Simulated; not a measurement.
## Cost against accuracy in the optics of HgBr2 (model structure)

Aim: to see which settings the spectrum of HgBr2 (model structure) depends on, and what each costs. The cell was made here by substitution or stacking, whether or not such a phase is known.

Main program and level: unnamed code; DFT, PBE, plane-wave PAW, default files, scalar-relativistic, independent-particle optical response without local fields.

This is a report of a sequence of runs, with most program output left out.

## Step 1: The structure

The cell holds 3 atoms: 1 Hg and 2 Br. Its edges and angles: a = 3.839 Å, b = 3.839 Å, c = 29.848 Å, α = 90.0°, β = 90.0°, γ = 60.0°. All Cd replaced by Hg in a single layer of CdBr2. Vacuum lies along c. The height across the vacuum is the one that the program set for its solve, not the one typed.

## Step 2: Relaxation

The structure was built or cut out here, so it is relaxed before any spectrum is computed.

This step: DFT, PBE, plane-wave PAW, default files, scalar-relativistic, relaxation.

The input, input.yaml:

```yaml
crystal:
  lattice:
    - [3.83890625, 0.0, 0.0]
    - [1.91945313, 3.32459033, 0.0]
    - [0.0, 0.0, 19.11166667]
  atoms:
    - { symbol: Hg, position: [0.66666667, 0.66666667, 0.5] }
    - { symbol: Br, position: [0.0, 0.0, 0.57911793] }
    - { symbol: Br, position: [0.33333333, 0.33333333, 0.42088207] }
  periodic: [true, true, false]
kpoints:
  mp_grid: { grid: [8, 8, 1] }
scf:
  occupations: { method: fermi_dirac, width: 0.05 }
hamiltonian:
  xc: pbe
  pseudopotentials: { kind: paw }
output:
  forces: true
  stress: true
relax:
  f_tol: 0.02
  max_steps: 50
  cell: {}
```

Run with:

```bash
dft run input.yaml --threads 4 --pin off --max-ram 8192MiB --backend cpu --events-out ev --progress --plain --runs-dir out
```

Wall time 8.5 s (4 threads of Intel Xeon Platinum 8259CL at 2.50GHz (Skylake/Cascade Lake), shared host); peak memory 0.76 GiB; 30 s of CPU time.

With the open boundary the program solves in a cell lengthened to 29.8 Å along the normal; volumes below are of that cell.

Relaxation path:

| step | energy less that of the first step (eV) | largest force component (eV/Å) | volume (Å³) |
| --- | --- | --- | --- |
| 1 | 0.0000 | 1.5540 | 380.95 |
| 2 | -0.3946 | 0.0291 | 392.17 |
| 3 | -0.4695 | 0.0059 | 413.86 |
| 4 | -0.5002 | 0.0033 | 438.38 |
| 5 | -0.5005 | 0.0015 | 441.53 |
| 6* | -0.5020 | 0.0013 | 441.53 |

Relaxation steps marked * repeat the geometry before them on a plane-wave basis chosen anew for their cell, so energy and pressure can jump there.

Forces are held to the 12 operations that the run works with; a distortion that breaks them can't arise in this run.

| cell as run | before | after | change |
| --- | --- | --- | --- |
| a (Å) | 3.839 | 4.133 | +7.7 % |
| b (Å) | 3.839 | 4.133 | +7.7 % |

The atoms that moved most (Å, along periodic axes as changes of fractional coordinates times the final cell, across vacuum about the mean position):

| atom | dx | dy | dz | length |
| --- | --- | --- | --- | --- |
| Br3 | 0.000 | 0.000 | -0.074 | 0.074 |
| Br2 | 0.000 | 0.000 | 0.074 | 0.074 |

The relaxed structure:

```cif
data_structure
_symmetry_space_group_name_H-M 'P 1'
_symmetry_Int_Tables_number 1
_cell_length_a 4.1329
_cell_length_b 4.1329
_cell_length_c 29.8483
_cell_angle_alpha 90.000
_cell_angle_beta 90.000
_cell_angle_gamma 60.000
_cell_volume 441.53
loop_
_atom_site_label
_atom_site_type_symbol
_atom_site_fract_x
_atom_site_fract_y
_atom_site_fract_z
_atom_site_occupancy
Hg1 Hg 0.66667 0.66667 0.32015 1
Br2 Br 0.00000 0.00000 0.37327 1
Br3 Br 0.33333 0.33333 0.26702 1
```

The relaxation ends with a largest force component of 0.0013 eV/Å.

## Step 3: Spectrum

With the density converged, the vertical transitions are summed over the zone.

This step: DFT, PBE, plane-wave PAW, default files, scalar-relativistic, independent-particle optical response without local fields.

The input, input.yaml:

```yaml
crystal:
  lattice:
    - [4.1329080351, -3.1e-09, 0.0]
    - [2.0664540202, 3.5792033483, 0.0]
    - [0.0, 0.0, 18.17]
  atoms:
    - { symbol: Hg, position: [0.6666666667, 0.6666666667, 0.5] }
    - { symbol: Br, position: [0.0, 0.0, 0.5872673106] }
    - { symbol: Br, position: [0.3333333333, 0.3333333333, 0.4127326894] }
kpoints:
  mp_grid: { grid: [8, 8, 1] }
scf:
  occupations: { method: fixed }
hamiltonian:
  xc: pbe
  pseudopotentials: { kind: paw }
output:
  optics:
    e_range: [0, 15]
    de: 0.05
    sigma: 0.1
    nscf_kmesh: { grid: [15, 15, 1] }
    bands: { spectra_wanted_up_to: 15 }
```

The job ended after 20 s (4 threads; peak memory 1.4 GiB).

Read-outs, printed or worked out from the files:

* static polarisability along x: 2.426 Å
* onset (0.5 % absorbance, or the direct gap if higher): 2.654 eV
* strongest absorbance peak: 6.019 eV
* peak absorbance: 18.37 %
* least direct gap on the mesh: 2.045 eV
* bands summed: 65
* spectra valid up to: 20.62 eV
* program's estimate of the k-sum error in Im epsilon: 0.08 %
* electrons in the f-sum: 19.39

The absorbance of the free sheet, E ∥ x or y has structure finer than the step of the table below, so its rows give means over 0.5 eV, whole bins alone (the curve runs from 0 to 15 eV). Peaks (eV: height): 3.90: 17.6, 6.00: 18.1, 8.10: 12.6, 10.15: 14.9, 12.05: 8.93.

The absorbance of the free sheet, E ∥ x or y by photon energy; means over each step:

photon energy (eV), absorbance of the free sheet, E ∥ x or y (%) and a bar:
```
      1.5        0.0 
      2.0        0.0 
      2.5        0.3 #
      3.0        4.0 #########
      3.5        4.6 ###########
      4.0       12.8 ##############################
      4.5        7.1 #################
      5.0        6.0 ##############
      5.5        2.6 ######
      6.0       11.5 ###########################
      6.5        6.9 ################
      7.0        5.0 ############
      7.5        7.3 #################
      8.0       11.3 ###########################
      8.5       11.0 ##########################
      9.0        6.5 ###############
      9.5        6.9 ################
     10.0       10.9 ##########################
     10.5        9.3 ######################
     11.0        7.6 ##################
     11.5        6.4 ###############
     12.0        7.9 ###################
     12.5        6.6 ################
     13.0        6.5 ###############
     13.5        6.5 ###############
     14.0        5.3 ############
     14.5        5.1 ############
```

## Step 4: Settings drawn wide

A run with unusual but legal settings.

input.yaml: that of step 3 with these lines changed.

```diff
@@ -10,3 +10,3 @@
 kpoints:
-  mp_grid: { grid: [8, 8, 1] }
+  mp_grid: { grid: [8, 8, 1], shift: [0.5, 0.5, 0.0] }
 scf:
```

Elapsed: 42 s, on 4 threads; peak memory 1.6 GiB; 2.7 min of CPU time.

The absorbance of the free sheet has structure finer than the step of the table below, so its rows give means over 0.5 eV, whole bins alone (the curve runs from 0 to 15 eV). Peaks (eV: height): base run 3.90: 17.6, 6.00: 18.1, 8.10: 12.6, 10.15: 14.9, 12.05: 8.93; settings drawn wide 3.90: 17.6, 6.00: 18.1, 8.10: 12.6, 10.15: 14.9, 12.05: 8.93.

The runs together. Table of absorbance of the free sheet by photon energy; means over each step:

| photon energy (eV) | base run (%) | settings drawn wide (%) |
| --- | --- | --- |
| 1.5 | 0 | 0 |
| 2.0 | 0.0151 | 0.0151 |
| 2.5 | 0.337 | 0.337 |
| 3.0 | 3.98 | 3.98 |
| 3.5 | 4.64 | 4.64 |
| 4.0 | 12.8 | 12.8 |
| 4.5 | 7.06 | 7.06 |
| 5.0 | 6.00 | 6.00 |
| 5.5 | 2.55 | 2.55 |
| 6.0 | 11.5 | 11.5 |
| 6.5 | 6.90 | 6.90 |
| 7.0 | 4.95 | 4.95 |
| 7.5 | 7.30 | 7.30 |
| 8.0 | 11.3 | 11.3 |
| 8.5 | 11.0 | 11.0 |
| 9.0 | 6.46 | 6.46 |
| 9.5 | 6.92 | 6.92 |
| 10.0 | 10.9 | 10.9 |
| 10.5 | 9.28 | 9.28 |
| 11.0 | 7.59 | 7.59 |
| 11.5 | 6.39 | 6.39 |
| 12.0 | 7.90 | 7.90 |
| 12.5 | 6.63 | 6.63 |
| 13.0 | 6.46 | 6.46 |
| 13.5 | 6.48 | 6.48 |
| 14.0 | 5.30 | 5.30 |
| 14.5 | 5.11 | 5.11 |

The static polarisability stays at 2.43 Å, the least direct gap stays at 2.04 eV, the onset stays at 2.65 eV and the strongest peak stays at 6.02 eV, at 2.1 times the base run's time.

## Step 5: Functional r2SCAN

r2SCAN is a meta-GGA; through the kinetic-energy density it tends to open gaps somewhat over a GGA.

This step: DFT, r2SCAN, plane-wave PAW, default files, scalar-relativistic, independent-particle optical response without local fields.

input.yaml: that of step 4 with these lines changed.

```diff
@@ -10,3 +10,3 @@
 kpoints:
-  mp_grid: { grid: [8, 8, 1], shift: [0.5, 0.5, 0.0] }
+  mp_grid: { grid: [8, 8, 1] }
 scf:
@@ -14,3 +14,3 @@
 hamiltonian:
-  xc: pbe
+  xc: r2scan
   pseudopotentials: { kind: paw }
```

The job ended after 49 s (4 threads; peak memory 1.7 GiB; 3.2 min of CPU time).

Read-outs, printed or worked out from the files:

- static polarisability along x: 2.103 Å
- onset (0.5 % absorbance, or the direct gap if higher): 3.061 eV
- strongest absorbance peak: 6.679 eV
- peak absorbance: 18.57 %
- least direct gap on the mesh: 2.448 eV
- bands summed: 63
- spectra valid up to: 20.67 eV
- electrons in the f-sum: 19.90

The absorbance of the free sheet has structure finer than the step of the table below, so its rows give means over 0.5 eV, whole bins alone (the curve runs from 0 to 15 eV). Peaks (eV: height): base run 3.90: 17.6, 6.00: 18.1, 8.10: 12.6, 10.15: 14.9, 12.05: 8.93; functional r2SCAN 4.25: 17.8, 6.70: 18.3, 8.85: 12.7, 10.80: 15.7, 12.80: 9.35.

The runs together. Absorbance of the free sheet against photon energy; means over each step:

| photon energy (eV) | base run (%) | functional r2SCAN (%) |
| --- | --- | --- |
| 1.5 | 0 | 0 |
| 2.0 | 0.0151 | 0 |
| 2.5 | 0.337 | 0.0274 |
| 3.0 | 3.98 | 0.818 |
| 3.5 | 4.64 | 4.20 |
| 4.0 | 12.8 | 7.55 |
| 4.5 | 7.06 | 11.6 |
| 5.0 | 6.00 | 6.87 |
| 5.5 | 2.55 | 3.85 |
| 6.0 | 11.5 | 2.36 |
| 6.5 | 6.90 | 8.72 |
| 7.0 | 4.95 | 9.07 |
| 7.5 | 7.30 | 5.74 |
| 8.0 | 11.3 | 6.08 |
| 8.5 | 11.0 | 9.52 |
| 9.0 | 6.46 | 12.2 |
| 9.5 | 6.92 | 8.37 |
| 10.0 | 10.9 | 7.02 |
| 10.5 | 9.28 | 10.0 |
| 11.0 | 7.59 | 10.7 |
| 11.5 | 6.39 | 7.38 |
| 12.0 | 7.90 | 6.72 |
| 12.5 | 6.63 | 7.28 |
| 13.0 | 6.46 | 7.86 |
| 13.5 | 6.48 | 6.51 |
| 14.0 | 5.30 | 7.07 |
| 14.5 | 5.11 | 5.97 |

The static polarisability goes from 2.43 to 2.10 Å, the least direct gap goes from 2.04 to 2.45 eV, the onset goes from 2.65 to 3.06 eV and the strongest peak goes from 6.02 to 6.68 eV, at 2.4 times the base run's time.

## Step 6: A changed input

In this try the input is made faulty on purpose, to show what that does.

This step: DFT, PBE, plane-wave PAW, default files, scalar-relativistic, independent-particle optical response without local fields.

input.yaml: that of step 5 with these lines changed.

```diff
@@ -13,4 +13,5 @@
   occupations: { method: fixed }
+  max_iter: 75
 hamiltonian:
-  xc: r2scan
+  xc: pbe
   pseudopotentials: { kind: paw }
@@ -23 +24,2 @@
     bands: { spectra_wanted_up_to: 15 }
+total_charge: 6
```

Run time: 28 s. Hardware: 4 threads; peak memory 1.1 GiB; 1.8 min of CPU time.

The run finished. A setting was moved off its sound value on purpose, so it serves as a test and not as the result.

The fault put into the input: a charge that the system can't hold (total_charge = 6).

The cure is to go back to the base run's input.

The static polarisability goes from 2.43 to 48.5 Å, the least direct gap goes from 2.04 to 0.227 eV and the onset goes from 2.65 to 0.227 eV, at 1.4 times the base run's time.

The runs together. The absorbance of the free sheet by photon energy; read off at these points:

| photon energy (eV) | sound run (%) | this run (%) |
| --- | --- | --- |
| 0.00 | 0 | 0 |
| 0.50 | 0 | 16.6 |
| 1.00 | 0 | 3.29 |
| 1.50 | 0 | 2.23 |
| 2.00 | 0.00399 | 3.40 |
| 2.50 | 0.149 | 5.11 |
| 3.00 | 4.41 | 0.302 |
| 3.50 | 4.07 | 0.161 |
| 3.90 | 17.6 | 1.37 |
| 4.00 | 14.3 | 6.58 |
| 4.50 | 6.90 | 12.0 |
| 4.75 | 6.26 | 18.9 |
| 5.00 | 8.26 | 11.9 |
| 5.50 | 2.49 | 0.960 |
| 6.00 | 18.1 | 0.170 |
| 6.50 | 6.48 | - |
| 7.00 | 4.88 | - |
| 7.50 | 7.47 | - |
| 8.00 | 12.2 | - |
| 8.10 | 12.6 | - |
| 8.50 | 11.3 | - |
| 9.00 | 5.15 | - |
| 9.50 | 6.06 | - |
| 10.00 | 10.5 | - |
| 10.15 | 14.9 | - |
| 10.50 | 8.84 | - |
| 11.00 | 7.77 | - |
| 11.50 | 6.08 | - |
| 12.00 | 8.70 | - |
| 12.50 | 6.65 | - |
| 13.00 | 6.07 | - |
| 13.50 | 6.74 | - |
| 14.00 | 5.38 | - |
| 14.50 | 5.40 | - |
| 15.00 | 4.36 | - |

## Step 7: Biaxial strain, x +4.0 %, y +4.0 %

Deforming the cell changes overlaps and with them gaps and oscillator strengths.

input.yaml, the sections that differ from step 6:

```yaml
crystal:
  lattice:
    - [4.2982243565, -3.2e-09, 0.0]
    - [2.149112181, 3.7223714822, 0.0]
    - [0.0, 0.0, 18.17]
  atoms:
    - { symbol: Hg, position: [0.6666666667, 0.6666666667, 0.5] }
    - { symbol: Br, position: [0.0, 0.0, 0.5872673106] }
    - { symbol: Br, position: [0.3333333333, 0.3333333333, 0.4127326894] }
kpoints:
  mp_grid: { grid: [7, 7, 1] }
scf:
  occupations: { method: fixed }
# hamiltonian, output: as in step 6
# total_charge: removed
```

Wall time 23 s (4 threads); peak memory 1.5 GiB; 86 s of CPU time.

This step gave:

| Quantity | Value |
| --- | --- |
| static polarisability along x | 2.522 Å |
| onset (0.5 % absorbance, or the direct gap if higher) | 2.305 eV |
| strongest absorbance peak | 6.029 eV |
| peak absorbance | 16.86 % |
| least direct gap on the mesh | 1.839 eV |
| bands summed | 67 |
| spectra valid up to | 20.46 eV |
| program's estimate of the k-sum error in Im epsilon | 0.06 % |
| electrons in the f-sum | 19.15 |

The atoms keep their fractional positions in the strained cell; they aren't relaxed.

The absorbance of the free sheet has structure finer than the step of the table below, so its rows give means over 0.5 eV, whole bins alone (the curve runs from 0 to 15 eV). Peaks (eV: height): base run 3.90: 17.6, 6.00: 18.1, 8.10: 12.6, 10.15: 14.9, 12.05: 8.93; biaxial strain, x +4.0 %, y +4.0 % 3.55: 15.1, 4.40: 8.98, 6.05: 16.7, 8.20: 13.5, 9.95: 14.5, 11.70: 8.10.

The runs together. Absorbance of the free sheet against photon energy; means over each step:

| photon energy (eV) | base run (%) | biaxial strain, x +4.0 %, y +4.0 % (%) |
| --- | --- | --- |
| 1.5 | 0 | 1.4e-4 |
| 2.0 | 0.0151 | 0.0895 |
| 2.5 | 0.337 | 2.99 |
| 3.0 | 3.98 | 4.39 |
| 3.5 | 4.64 | 11.4 |
| 4.0 | 12.8 | 7.51 |
| 4.5 | 7.06 | 4.55 |
| 5.0 | 6.00 | 0.680 |
| 5.5 | 2.55 | 2.65 |
| 6.0 | 11.5 | 10.9 |
| 6.5 | 6.90 | 6.71 |
| 7.0 | 4.95 | 5.03 |
| 7.5 | 7.30 | 7.22 |
| 8.0 | 11.3 | 11.0 |
| 8.5 | 11.0 | 8.13 |
| 9.0 | 6.46 | 5.11 |
| 9.5 | 6.92 | 6.32 |
| 10.0 | 10.9 | 11.1 |
| 10.5 | 9.28 | 7.73 |
| 11.0 | 7.59 | 6.01 |
| 11.5 | 6.39 | 6.62 |
| 12.0 | 7.90 | 6.55 |
| 12.5 | 6.63 | 6.31 |
| 13.0 | 6.46 | 6.82 |
| 13.5 | 6.48 | 5.19 |
| 14.0 | 5.30 | 5.22 |
| 14.5 | 5.11 | 4.29 |

The static polarisability goes from 2.43 to 2.52 Å, the least direct gap goes from 2.04 to 1.84 eV, the onset goes from 2.65 to 2.31 eV and the strongest peak hardly moves (6.019 to 6.029 eV), at about the same cost.

## Step 8: Functional PBEsol

The cell stays as it is, so only the potential changes with the functional.

This step: DFT, PBEsol, plane-wave PAW, default files, scalar-relativistic, independent-particle optical response without local fields.

input.yaml, the sections that differ from step 7:

```yaml
crystal:
  lattice:
    - [4.1329080351, -3.1e-09, 0.0]
    - [2.0664540202, 3.5792033483, 0.0]
    - [0.0, 0.0, 18.17]
  atoms:
    - { symbol: Hg, position: [0.6666666667, 0.6666666667, 0.5] }
    - { symbol: Br, position: [0.0, 0.0, 0.5872673106] }
    - { symbol: Br, position: [0.3333333333, 0.3333333333, 0.4127326894] }
kpoints:
  mp_grid: { grid: [8, 8, 1] }
hamiltonian:
  xc: pbesol
  pseudopotentials: { kind: paw }
# scf, output: as in step 7
```

It took 21 s on 4 threads; peak memory 1.4 GiB; 77 s of CPU time.

Read-outs, printed or worked out from the files:

- static polarisability along x: 2.484 Å
- onset (0.5 % absorbance, or the direct gap if higher): 2.612 eV
- strongest absorbance peak: 5.920 eV
- peak absorbance: 18.68 %
- least direct gap on the mesh: 1.998 eV
- bands summed: 65
- spectra valid up to: 20.65 eV
- program's estimate of the k-sum error in Im epsilon: 0.08 %
- electrons in the f-sum: 19.45

The absorbance of the free sheet has structure finer than the step of the table below, so its rows give means over 0.5 eV, whole bins alone (the curve runs from 0 to 15 eV). Peaks (eV: height): base run 3.90: 17.6, 6.00: 18.1, 8.10: 12.6, 10.15: 14.9, 12.05: 8.93; functional PBEsol 3.90: 17.3, 5.00: 9.40, 5.90: 18.4, 8.05: 12.9, 10.10: 16.2, 12.00: 9.15.

The runs together. The absorbance of the free sheet by photon energy; means over each step:

| photon energy (eV) | base run (%) | functional PBEsol (%) |
| --- | --- | --- |
| 1.5 | 0 | 0 |
| 2.0 | 0.0151 | 0.0215 |
| 2.5 | 0.337 | 0.506 |
| 3.0 | 3.98 | 4.09 |
| 3.5 | 4.64 | 4.99 |
| 4.0 | 12.8 | 12.7 |
| 4.5 | 7.06 | 6.86 |
| 5.0 | 6.00 | 6.45 |
| 5.5 | 2.55 | 2.88 |
| 6.0 | 11.5 | 12.6 |
| 6.5 | 6.90 | 6.33 |
| 7.0 | 4.95 | 4.98 |
| 7.5 | 7.30 | 7.46 |
| 8.0 | 11.3 | 11.7 |
| 8.5 | 11.0 | 10.4 |
| 9.0 | 6.46 | 6.00 |
| 9.5 | 6.92 | 7.22 |
| 10.0 | 10.9 | 12.2 |
| 10.5 | 9.28 | 8.32 |
| 11.0 | 7.59 | 7.39 |
| 11.5 | 6.39 | 6.09 |
| 12.0 | 7.90 | 7.97 |
| 12.5 | 6.63 | 6.59 |
| 13.0 | 6.46 | 6.49 |
| 13.5 | 6.48 | 5.96 |
| 14.0 | 5.30 | 5.24 |
| 14.5 | 5.11 | 4.96 |

The static polarisability goes from 2.43 to 2.48 Å, the least direct gap goes from 2.04 to 2.00 eV, the onset goes from 2.65 to 2.61 eV and the strongest peak goes from 6.02 to 5.92 eV, at about the same cost.

## Step 9: The ladder

Missteps, static runs and runs along another axis are left out of this table.

Times are for 4 threads of Intel Xeon Platinum 8259CL at 2.50GHz (Skylake/Cascade Lake), shared host. The series side by side:

| no. | run | static polarisability along x (Å) | least direct gap on the mesh (eV) | onset (0.5 % absorbance, or the direct gap if higher) (eV) | strongest absorbance peak (eV) | time | memory (GiB) |
| --- | --- | --- | --- | --- | --- | --- | --- |
| 1 | spectrum | 2.426 | 2.045 | 2.654 | 6.019 | 20 s | 1.4 |
| 2 | settings drawn wide | 2.426 | 2.045 | 2.654 | 6.019 | 42 s | 1.6 |
| 3 | functional r2SCAN | 2.103 | 2.448 | 3.061 | 6.679 | 49 s | 1.7 |
| 4 | biaxial strain, x +4.0 %, y +4.0 % | 2.522 | 1.839 | 2.305 | 6.029 | 23 s | 1.5 |
| 5 | functional PBEsol | 2.484 | 1.998 | 2.612 | 5.920 | 21 s | 1.4 |

## Step 10: What came out

```
static polarisability along x                         : 2.43 Å
onset (0.5 % absorbance, or the direct gap if higher) : 2.65 eV
strongest absorbance peak                             : 6.02 eV
peak absorbance                                       : 18.4 %
```

**Reading.** The static polarisability, missteps apart, moves most in “functional r2SCAN” (-13 %), “biaxial strain, x +4.0 %, y +4.0 %” (+4 %) and “functional PBEsol” (+2 %). It changes by under 1 % in “settings drawn wide”. The absorbance passes 0.5 % only at 2.65 eV, 0.61 eV above the least direct gap: the lowest transitions are weak or forbidden for this polarisation, or few states take part. Across the runs of step 9 the static polarisability along x runs from 2.10 Å (functional r2SCAN) to 2.52 Å (biaxial strain, x +4.0 %, y +4.0 %), while the wall time spans a factor of 2.4. Excitons and phonon-assisted transitions are missing, and so are local fields; PBE gaps are as a rule too small, which pulls the onset down and the polarisability up, while the missing spin-orbit coupling works the other way with such heavy atoms. In the base run ε includes the program's bounded estimate of what the bands above those summed add. Spin-orbit coupling is left out although heavy atoms are present. In the base run the cell is 18.2 Å high, and the in-plane polarisability is (ε − 1) times that height over 4π; a run in another cell uses its own height.

[Logs are printed without paths, hosts, clocks, repeated set-up lines and the standing remarks that a program may print on its own settings, such as how far it seeks lower states.]

[Hosts, paths, dates, database ids (printed as entryN), source tags and the programs' standing remarks are cut or masked in the printed files.]
